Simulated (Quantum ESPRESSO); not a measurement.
# Angle-resolved view of monolayer T-CdBr2, strain -3 %

How far below the vacuum do the levels of monolayer T-CdBr2, strain -3 % lie, and where along the normal do they sit? Spin–orbit coupling is left out of the bands unless a step names it.

Program: Quantum ESPRESSO 7.5. Level of theory: DFT, PBEsol, plane waves, ultrasoft GBRV pseudopotentials, scalar-relativistic. Results are calculated unless marked as measured.

Most raw output is cut from this account.

### Step 1. The structure

The cell holds 3 atoms: 2 Br and 1 Cd. Its edges and angles: a = 3.832 Å, b = 3.831 Å, c = 18.112 Å, α = 90.0°, β = 90.0°, γ = 120.0°. It derives from CdBr2. How the cell was made: sheets cut from a layered crystal; 1 sheet; biaxial strain (%): -3. Regions: L1, 1 atom (1 Br); L2, 1 atom (1 Cd); L3, 1 atom (1 Br). Vacuum lies along c.

### Step 2. Relaxation

The cut or typed positions aren't at rest, and spectra shift with geometry, so the relaxation comes first. A dispersion term is on.

relax.in

```
&control
  calculation = 'relax'
  prefix = 'pes'
  outdir = './tmp'
  pseudo_dir = './pp'
  tprnfor = .true.
  nstep = 45
  forc_conv_thr = 0.00117
/
&system
  ibrav = 0
  nat = 3
  ntyp = 2
  ecutwfc = 40.0
  ecutrho = 200.0
  occupations = 'smearing'
  nbnd = 21
  smearing = 'fd'
  degauss = 0.00147
  vdw_corr = 'dft-d3'
  dftd3_version = 4
/
&electrons
  conv_thr = 1.8e-08
  mixing_beta = 0.3
  electron_maxstep = 120
  mixing_mode = 'local-TF'
/
&ions
/
ATOMIC_SPECIES
Br 79.9040 br_pbesol_v1.4.uspp.F.UPF
Cd 112.4140 cd_pbesol_v1.uspp.F.UPF
CELL_PARAMETERS angstrom
 3.831500000 0.000000000 0.000000000
 -1.915750000 3.318176335 0.000000000
 0.000000000 0.000000000 18.111666667
ATOMIC_POSITIONS crystal
Br 0.333333333 0.666666667 0.585902273
Cd 0.666666667 0.333333333 0.500000000
Br 0.000000000 0.000000000 0.414097727
K_POINTS automatic
6 6 1 0 0 0
```

Command:

```bash
> OMP_NUM_THREADS=1 mpirun -n 4 pw.x -nk 4 -in relax.in > relax.out
```

It took 1.7 min on 4 MPI ranks of Intel Xeon at 2.70GHz, shared host; 7 min of CPU time.

Step by step:

| step | energy less that of the first step (eV) | largest force (eV/Å) |
| --- | --- | --- |
| 1 | 0.0000 | 0.4519 |
| 2 | -0.0078 | 0.3850 |
| 3 | -0.0149 | 0.3155 |
| 4 | -0.0230 | 0.2122 |
| 5 | -0.0294 | 0.0628 |
| 6 | -0.0300 | 0.0018 |

The atoms that moved most (Å):

| atom | dx | dy | dz | length |
| --- | --- | --- | --- | --- |
| Br1 | 0.000 | 0.000 | 0.068 | 0.068 |
| Br3 | 0.000 | 0.000 | -0.068 | 0.068 |

The relaxed structure:

```cif
data_structure
_symmetry_space_group_name_H-M 'P 1'
_symmetry_Int_Tables_number 1
_cell_length_a 3.8315
_cell_length_b 3.8315
_cell_length_c 18.1117
_cell_angle_alpha 90.000
_cell_angle_beta 90.000
_cell_angle_gamma 120.000
_cell_volume 230.26
loop_
_atom_site_label
_atom_site_type_symbol
_atom_site_fract_x
_atom_site_fract_y
_atom_site_fract_z
_atom_site_occupancy
Br1 Br 0.33333 0.66667 0.58963 1
Cd2 Cd 0.66667 0.33333 0.50000 1
Br3 Br 0.00000 0.00000 0.41037 1
```

Numbers from this step:

```yaml
free_energy: -2663.0248 eV
fermi_energy: -2.080 eV
gap_on_the_k_mesh: 3.306 eV
```

The relaxation ends 10.0 meV an atom lower, with a largest force of 0.0018 eV/Å.

### Step 3. Self-consistent run

The self-consistent run comes first.

scf.in

```
&control
  calculation = 'scf'
  prefix = 'pes'
  outdir = './tmp'
  pseudo_dir = './pp'
  tprnfor = .true.
/
&system
  ibrav = 0
  nat = 3
  ntyp = 2
  ecutwfc = 40.0
  ecutrho = 200.0
  occupations = 'smearing'
  nbnd = 21
  smearing = 'fd'
  degauss = 0.00147
/
&electrons
  conv_thr = 1.8e-08
  mixing_beta = 0.3
  electron_maxstep = 120
  mixing_mode = 'local-TF'
/
ATOMIC_SPECIES
Br 79.9040 br_pbesol_v1.4.uspp.F.UPF
Cd 112.4140 cd_pbesol_v1.uspp.F.UPF
CELL_PARAMETERS angstrom
 3.831500170 0.000000000 0.000000000
 -1.915750080 3.318174930 0.000000000
 0.000000000 0.000000000 18.111666050
ATOMIC_POSITIONS crystal
Br 0.333333330 0.666666670 0.589633400
Cd 0.666666670 0.333333330 0.500000000
Br 0.000000000 0.000000000 0.410366600
K_POINTS automatic
12 12 1 0 0 0
```

Command:

```bash
> OMP_NUM_THREADS=1 mpirun -n 4 pw.x -nk 4 -in scf.in > scf.out
```

It took 48 s on 4 MPI ranks; 3.2 min of CPU time.

This step gave:

```
free energy  : -2662.5188 eV
Fermi energy : -1.915 eV
```

### Step 4. Planar potential and vacuum level

pp.x writes the bare plus Hartree potential and average.x takes its planar mean, whose flat part in the vacuum is the vacuum level.

pp.in

```
&inputpp
  prefix = 'pes'
  outdir = './tmp'
  filplot = 'v.dat'
  plot_num = 11
/
```

average.in

```
1
v.dat
1.0
400
3
3.779
```

Command:

```bash
> OMP_NUM_THREADS=1 pp.x -in pp.in > pp.out
> OMP_NUM_THREADS=1 average.x < average.in > average.out
```

It took 5.8 s on 1 MPI rank.

Numbers from this step:

```
ionisation potential, upper face                                    : 6.934 eV
upper vacuum level less the lowest empty level (Kohn–Sham affinity) : 3.628 eV
ionisation potential, lower face                                    : 6.934 eV
```

From the valence-band maximum. Planar mean, electrostatic potential against z:

| z (Å) | planar mean, electrostatic potential (eV) |
| --- | --- |
| 0.0 | 6.93 |
| 0.5 | 6.93 |
| 1.0 | 6.93 |
| 1.5 | 6.93 |
| 2.0 | 6.93 |
| 2.5 | 6.93 |
| 3.0 | 6.93 |
| 3.5 | 6.93 |
| 4.0 | 6.93 |
| 4.5 | 6.93 |
| 5.0 | 6.92 |
| 5.5 | 6.85 |
| 6.0 | 6.49 |
| 6.5 | 4.68 |
| 7.0 | 2.24 |
| 7.5 | 8.51 |
| 8.0 | -1.26 |
| 8.5 | -2.62 |
| 9.0 | -5.50 |
| 9.5 | -3.46 |
| 10.0 | -1.40 |
| 10.5 | 6.79 |
| 11.0 | 4.41 |
| 11.5 | 3.74 |
| 12.0 | 6.29 |
| 12.5 | 6.81 |
| 13.0 | 6.91 |
| 13.5 | 6.93 |
| 14.0 | 6.93 |
| 14.5 | 6.93 |
| 15.0 | 6.93 |
| 15.5 | 6.93 |
| 16.0 | 6.93 |
| 16.5 | 6.93 |
| 17.0 | 6.93 |
| 17.5 | 6.93 |
| 18.0 | 6.93 |

### Step 5. Bands by layer

The bands are solved at chosen points on the fixed potential, and their plane-wave coefficients give each state's share by layer.

bands.in

```
&control
  calculation = 'bands'
  prefix = 'pes'
  outdir = './tmp'
  pseudo_dir = './pp'
  verbosity = 'high'
/
&system
  ibrav = 0
  nat = 3
  ntyp = 2
  ecutwfc = 40.0
  ecutrho = 200.0
  occupations = 'smearing'
  nbnd = 21
  smearing = 'fd'
  degauss = 0.00147
/
&electrons
  conv_thr = 1.8e-08
  mixing_beta = 0.3
  electron_maxstep = 120
  mixing_mode = 'local-TF'
  diago_full_acc = .true.
/
ATOMIC_SPECIES
Br 79.9040 br_pbesol_v1.4.uspp.F.UPF
Cd 112.4140 cd_pbesol_v1.uspp.F.UPF
CELL_PARAMETERS angstrom
 3.831500170 0.000000000 0.000000000
 -1.915750080 3.318174930 0.000000000
 0.000000000 0.000000000 18.111666050
ATOMIC_POSITIONS crystal
Br 0.333333330 0.666666670 0.589633400
Cd 0.666666670 0.333333330 0.500000000
Br 0.000000000 0.000000000 0.410366600
K_POINTS crystal
48
 0.33333333 0.33333333 0.00000000 1
 0.31666667 0.31666667 0.00000000 1
 0.30000000 0.30000000 0.00000000 1
 0.28333333 0.28333333 0.00000000 1
 0.26666667 0.26666667 0.00000000 1
 0.25000000 0.25000000 0.00000000 1
 ! [... 40 more points ...]
 0.36666667 0.26666667 0.00000000 1
 0.35000000 0.30000000 0.00000000 1
```

Command:

```bash
> OMP_NUM_THREADS=1 mpirun -n 4 pw.x -nk 4 -in bands.in > bands.out
```

Elapsed: 73 s, on 4 MPI ranks.

A(k,E), total over k along the path and E. Zero: valence-band maximum.

Ten even steps from '_' (0.02 eV⁻¹) to '@' (4.18 eV⁻¹), each cell a mean:
```
____________________::::..::--..______....::----::__________
______________________..::..________________________________
::::::----------::______________..::::..______________..::::
________________..--::______::--::____::----::::::----..____
____________________..------..______________....____________
____________________________________________________________
____________________________________________________________
____________________________________________________________
____________________________________________________________
________________________..__________________________________
________......::==++####%%##**==------------------..________
****++++++******==++####****##%%##**========----==**********
____..::--==--++@@##==------==****++++====------::..________
__::--------**++..______________..--------======++****==..__
@@##++++++==..______________________::--..__________..==##@@
....::::..______________________________----::..::------::..
----::::::------------------------------::::::----::::::----
______..________________________________....::::::......____
____________________________________________________________
____________________________________________________________
____________________________________________________________
::::::::::::..........................::--==++++++++==--::::
```
Columns: k along the path (Å⁻¹) from 0 to 2.59; rows upwards: E (eV) from -6.61 to 5.80.

A(k,E), top over k along the path and E. Zero: valence-band maximum.

Ten even steps from '0' (0.00 eV⁻¹) to '9' (1.40 eV⁻¹), each cell a mean:
```
000000000022123100001222100000
000000000001110000000000000000
222222221000000001100000000122
000000001210001210012211122100
000000000012221000000001000000
000000000000000000000000000000
000000000000000000000000000000
000000000000000000000000000000
000000000000000000000000000000
000000000001110000000000000000
000011125689997544444444410000
666567765687778976443333467666
001244359743334666544333200000
023323661000000013333344566410
975554100000000000231000001379
112210000000000000002321123321
222222222222222222222223222222
000000000000000000000111111000
000000000000000000000000000000
000000000000000000000000000000
000000000000000000000000000000
000000000000000000000000000000
```
Columns: k along the path (Å⁻¹) from 0 to 2.59; rows upwards: E (eV) from -6.61 to 5.80.

A(k,E), middle over k along the path and E. Zero: valence-band maximum.

Ten even steps from '_' (0.00 eV⁻¹) to '@' (1.66 eV⁻¹), each cell a mean:
```
________________________________________..........__________
____________________________________________________________
::::::::::::::....________________....________________..::::
__________________....________....____..::::......::::..____
______________________......________________________________
____________________________________________________________
____________________________________________________________
____________________________________________________________
____________________________________________________________
____________________________________________________________
____________________________________________________________
......______________________________________________........
________________....________________________________________
__________......__________________________..............____
::::......____________________________________________....::
____________________________________________________________
............................................................
____________________________________________........________
____________________________________________________________
____________________________________________________________
____________________________________________________________
==========----::::::::::::::::::::::--==++##@@@@@@%%**++====
```
Columns: k along the path (Å⁻¹) from 0 to 2.59; rows upwards: E (eV) from -6.61 to 5.80.

Peaks of A(k,E) at the labelled points: for each region the eleven nearest the zero at most, each over 6 % of that point's highest, and the highest may be left out; weight and spread sum the levels within three half widths or 0.3 eV, so near peaks share levels. Peaks of the spectral function, the first 40 of 54 rows:

| point | weight on | E (eV) | A (1/eV) | weight near the peak | rms spread of levels (eV) |
| --- | --- | --- | --- | --- | --- |
| K | total | -3.71 | 4.014 | 1 | 0 |
| K | total | -2.53 | 8.51 | 3 | 0.092 |
| K | total | -2.33 | 5.169 | 3 | 0.092 |
| K | total | -0.73 | 7.99 | 2 | 0 |
| K | total | 4.27 | 3.978 | 1 | 0 |
| K | top | -3.71 | 1.018 | 0.253 | 0 |
| K | top | -2.53 | 2.594 | 0.978 | 0.095 |
| K | top | -2.33 | 1.858 | 0.978 | 0.095 |
| K | top | -0.73 | 2.642 | 0.662 | 0 |
| K | top | 4.27 | 0.948 | 0.238 | 0 |
| K | middle | -3.71 | 0.802 | 0.2 | 0 |
| K | middle | -2.53 | 1.13 | 0.297 | 0.045 |
| K | middle | -0.73 | 0.63 | 0.157 | 0 |
| K | middle | 4.27 | 1.128 | 0.284 | 0 |
| Γ | total | -3.61 | 3.968 | 1 | 0 |
| Γ | total | -1.25 | 4.094 | 1 | 0 |
| Γ | total | -0.49 | 8.182 | 2 | 0 |
| Γ | total | 0.01 | 8.1 | 2 | 0 |
| Γ | total | 3.31 | 3.999 | 1 | 0 |
| Γ | total | 5.27 | 3.971 | 1 | 0 |
| Γ | top | -3.61 | 0.939 | 0.236 | 0 |
| Γ | top | -1.25 | 1.252 | 0.304 | 0 |
| Γ | top | -0.49 | 3.122 | 0.764 | 0 |
| Γ | top | 0.01 | 3.182 | 0.787 | 0 |
| Γ | top | 3.31 | 0.985 | 0.246 | 0 |
| Γ | top | 5.27 | 1.207 | 0.305 | 0 |
| Γ | middle | -3.61 | 0.82 | 0.207 | 0 |
| Γ | middle | -1.25 | 0.273 | 0.067 | 0 |
| Γ | middle | -0.49 | 0.215 | 0.051 | 0 |
| Γ | middle | 0.01 | 0.306 | 0.076 | 0 |
| Γ | middle | 3.31 | 0.722 | 0.181 | 0 |
| Γ | middle | 5.27 | 0.286 | 0.072 | 0 |
| M | total | -3.85 | 4.03 | 1 | 0 |
| M | total | -3.27 | 4.076 | 1 | 0 |
| M | total | -1.85 | 4.176 | 1 | 0 |
| M | total | -1.47 | 4.199 | 1 | 0 |
| M | total | -0.55 | 4.301 | 2 | 0.146 |
| M | total | -0.25 | 4.267 | 2 | 0.146 |
| M | total | 3.63 | 3.967 | 1 | 0 |
| M | total | 5.77 | 3.948 | 1 | 0 |

States with weight above 0.08 nearest the zero at K of the zone, within the window kept, -6.9 to 5.9 eV (levels that the program groups as degenerate share a row):

| E (eV) | weight, total | weight, top | weight, middle |
| --- | --- | --- | --- |
| -6.91 | 2.00 | 0.09 | 0.99 |
| -6.78 | 2.00 | 0.06 | 1.66 |
| -6.74 | 1.00 | 0.04 | 0.43 |
| -3.71 | 1.00 | 0.25 | 0.20 |
| -2.53 | 2.00 | 0.60 | 0.28 |
| -2.33 | 1.00 | 0.38 | 0.02 |
| -0.73 | 2.00 | 0.66 | 0.16 |
| 4.27 | 1.00 | 0.24 | 0.28 |

States with weight above 0.08 nearest the zero at Γ of the zone, within the window kept, -6.9 to 5.9 eV (levels that the program groups as degenerate share a row):

| E (eV) | weight, total | weight, top | weight, middle |
| --- | --- | --- | --- |
| -6.77 | 2.00 | 0.02 | 1.29 |
| -3.62 | 1.00 | 0.24 | 0.21 |
| -1.25 | 1.00 | 0.30 | 0.07 |
| -0.49 | 2.00 | 0.76 | 0.05 |
| 0.00 | 2.00 | 0.79 | 0.08 |
| 3.31 | 1.00 | 0.25 | 0.18 |
| 5.26 | 1.00 | 0.30 | 0.07 |

States with weight above 0.08 nearest the zero at M of the zone, within the window kept, -6.9 to 5.9 eV (levels that the program groups as degenerate share a row):

| E (eV) | weight, total | weight, top | weight, middle |
| --- | --- | --- | --- |
| -6.64 | 1.00 | 0.00 | 0.85 |
| -6.62 | 1.00 | 0.05 | 0.55 |
| -3.86 | 1.00 | 0.26 | 0.20 |
| -3.27 | 1.00 | 0.32 | 0.10 |
| -1.86 | 1.00 | 0.30 | 0.13 |
| -1.48 | 1.00 | 0.34 | 0.07 |
| -0.55 | 1.00 | 0.30 | 0.09 |
| -0.26 | 1.00 | 0.40 | 0.03 |
| 3.62 | 1.00 | 0.23 | 0.27 |
| 5.76 | 1.00 | 0.25 | 0.21 |

### Step 6. Outcome

- ionisation potential: 6.93 eV
- electron affinity (Kohn–Sham): 3.63 eV

What this shows: The valence top of monolayer T-CdBr2, strain -3 % lies 6.93 eV below the vacuum and the lowest empty level 3.63 eV. The gap on the path is direct at Γ. The strain counts from the parent's lattice, not from this functional's own. Spin–orbit coupling is left out, which matters for the heavy atoms here. The affinity uses the Kohn–Sham gap, which is too small, so the true affinity is lower and the true ionisation potential usually higher.

[Logs are printed without paths, hosts, clocks, repeated set-up lines and the standing remarks that a program may print on its own settings, such as how far it seeks lower states.]

[Hosts, paths, dates, database ids (printed as entryN), source tags and the programs' standing remarks are cut or masked in the printed files.]

[Maps of the electrostatic potential energy from the unnamed code leave out the sawtooth potential of an applied field or a dipole correction, so their vacuum need not be flat; work functions include it.]
